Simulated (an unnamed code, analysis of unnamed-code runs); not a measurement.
## YPO4 (hole on O): energy with the carrier kept on the first site against fraction of the hop, fitted and tested on a withheld row

System: YPO4 (hole on O), 16 Y, 16 P and 64 O in the cell. Cell as run: a = 11.446, b = 11.446, c = 11.446 Å, angles 106.0, 106.0, 116.8°, 96 atoms. From the study “Moving an added hole between O sites in YPO4 (I4_1/amd)”.

Method: energies of the points on the straight line between the two relaxed structures, PBEsol+U (O p 8.0 eV); PAW set soft_1 (analysis of the unnamed code runs 0.2.0). Settings shared by all rows: cutoff 420 eV, 1×1×1 k-mesh, smearing width 0.01 eV. The cell carries charge +1 in a uniform background. A straight line need not be the lowest path, so the true barrier at this U can be lower, or higher if the ends can still break their symmetry.

Atoms on the straight line between the two relaxed structures; the second site's minimum lies at 0.000 eV.

Computed values, one withheld:

```
fraction of the hop  energy with the carrier kept on the first site (eV)
                  0                                                0.000
              0.125                                                0.040
               0.25                                                0.162
              0.375                                                0.364
                0.5                                                    ?
              0.625                                                1.005
```

Choose a law, fit it, and give the withheld energy with the carrier kept on the first site (fraction of the hop = 0.5).

**Law.** A carrier kept on its first site sees a nearly harmonic surface as the atoms move towards the structure of the second site, so its energy rises as λ x² from the minimum, with a cubic term for anharmonicity. In symbols, E = c2 x² + c3 x³, with energy with the carrier kept on the first site in eV.

**Fit.** Least squares on 4 rows gives c2 = 2.60787 and c3 = -0.055961.

```csv
fraction of the hop,computed,fit,computed − fit
0.125,0.040,0.0406,-0.0006
0.25,0.162,0.1621,-0.0001
0.375,0.364,0.3638,0.0002
0.625,1.005,1.0050,0.0000
```

Carried on to x = 1 the fit gives c2 + c3 = 2.55 eV, an estimate of the reorganisation energy beyond the rows computed; at x = 1/2 it gives 0.645 eV.

**Prediction.** At fraction of the hop = 0.5 the law predicts 0.6450 eV. The computed value is 0.647 eV, 0.0020 above the prediction (0.3 % of it). The row lies between fitted rows, so this is an interpolation. The miss is 5.9 times the rms residual of the fit, 0.0003.

Measured cost of this study's runs, whether or not they are used above (unnamed code, YPO4, 96 atoms, k-mesh 1×1×1, cutoff 420 eV), all on 4 threads of Arm Neoverse V2, shared host:

| run | level | charge | runs | wall time |
| --- | --- | --- | --- | --- |
| relaxation of atoms | PBEsol+U | 0 | 1 | 66 s |
| relaxation of atoms | PBEsol+U, spin-polarised | +1 | 2 | 2.4 to 2.5 min each |
| SCF, from a saved state | PBEsol+U, spin-polarised | +1 | 10 | 35 to 39 s each |
| SCF | PBEsol+U, spin-polarised | +1 | 1 | 46 s |

Each time is that of one step. Some steps read the files of earlier runs, which need not all be listed here.

[Logs are printed without paths, hosts, clocks, repeated set-up lines and the standing remarks that a program may print on its own settings, such as how far it seeks lower states.]

[Hosts, paths, dates, database ids (printed as entryN), source tags and the programs' standing remarks are cut or masked in the printed files.]
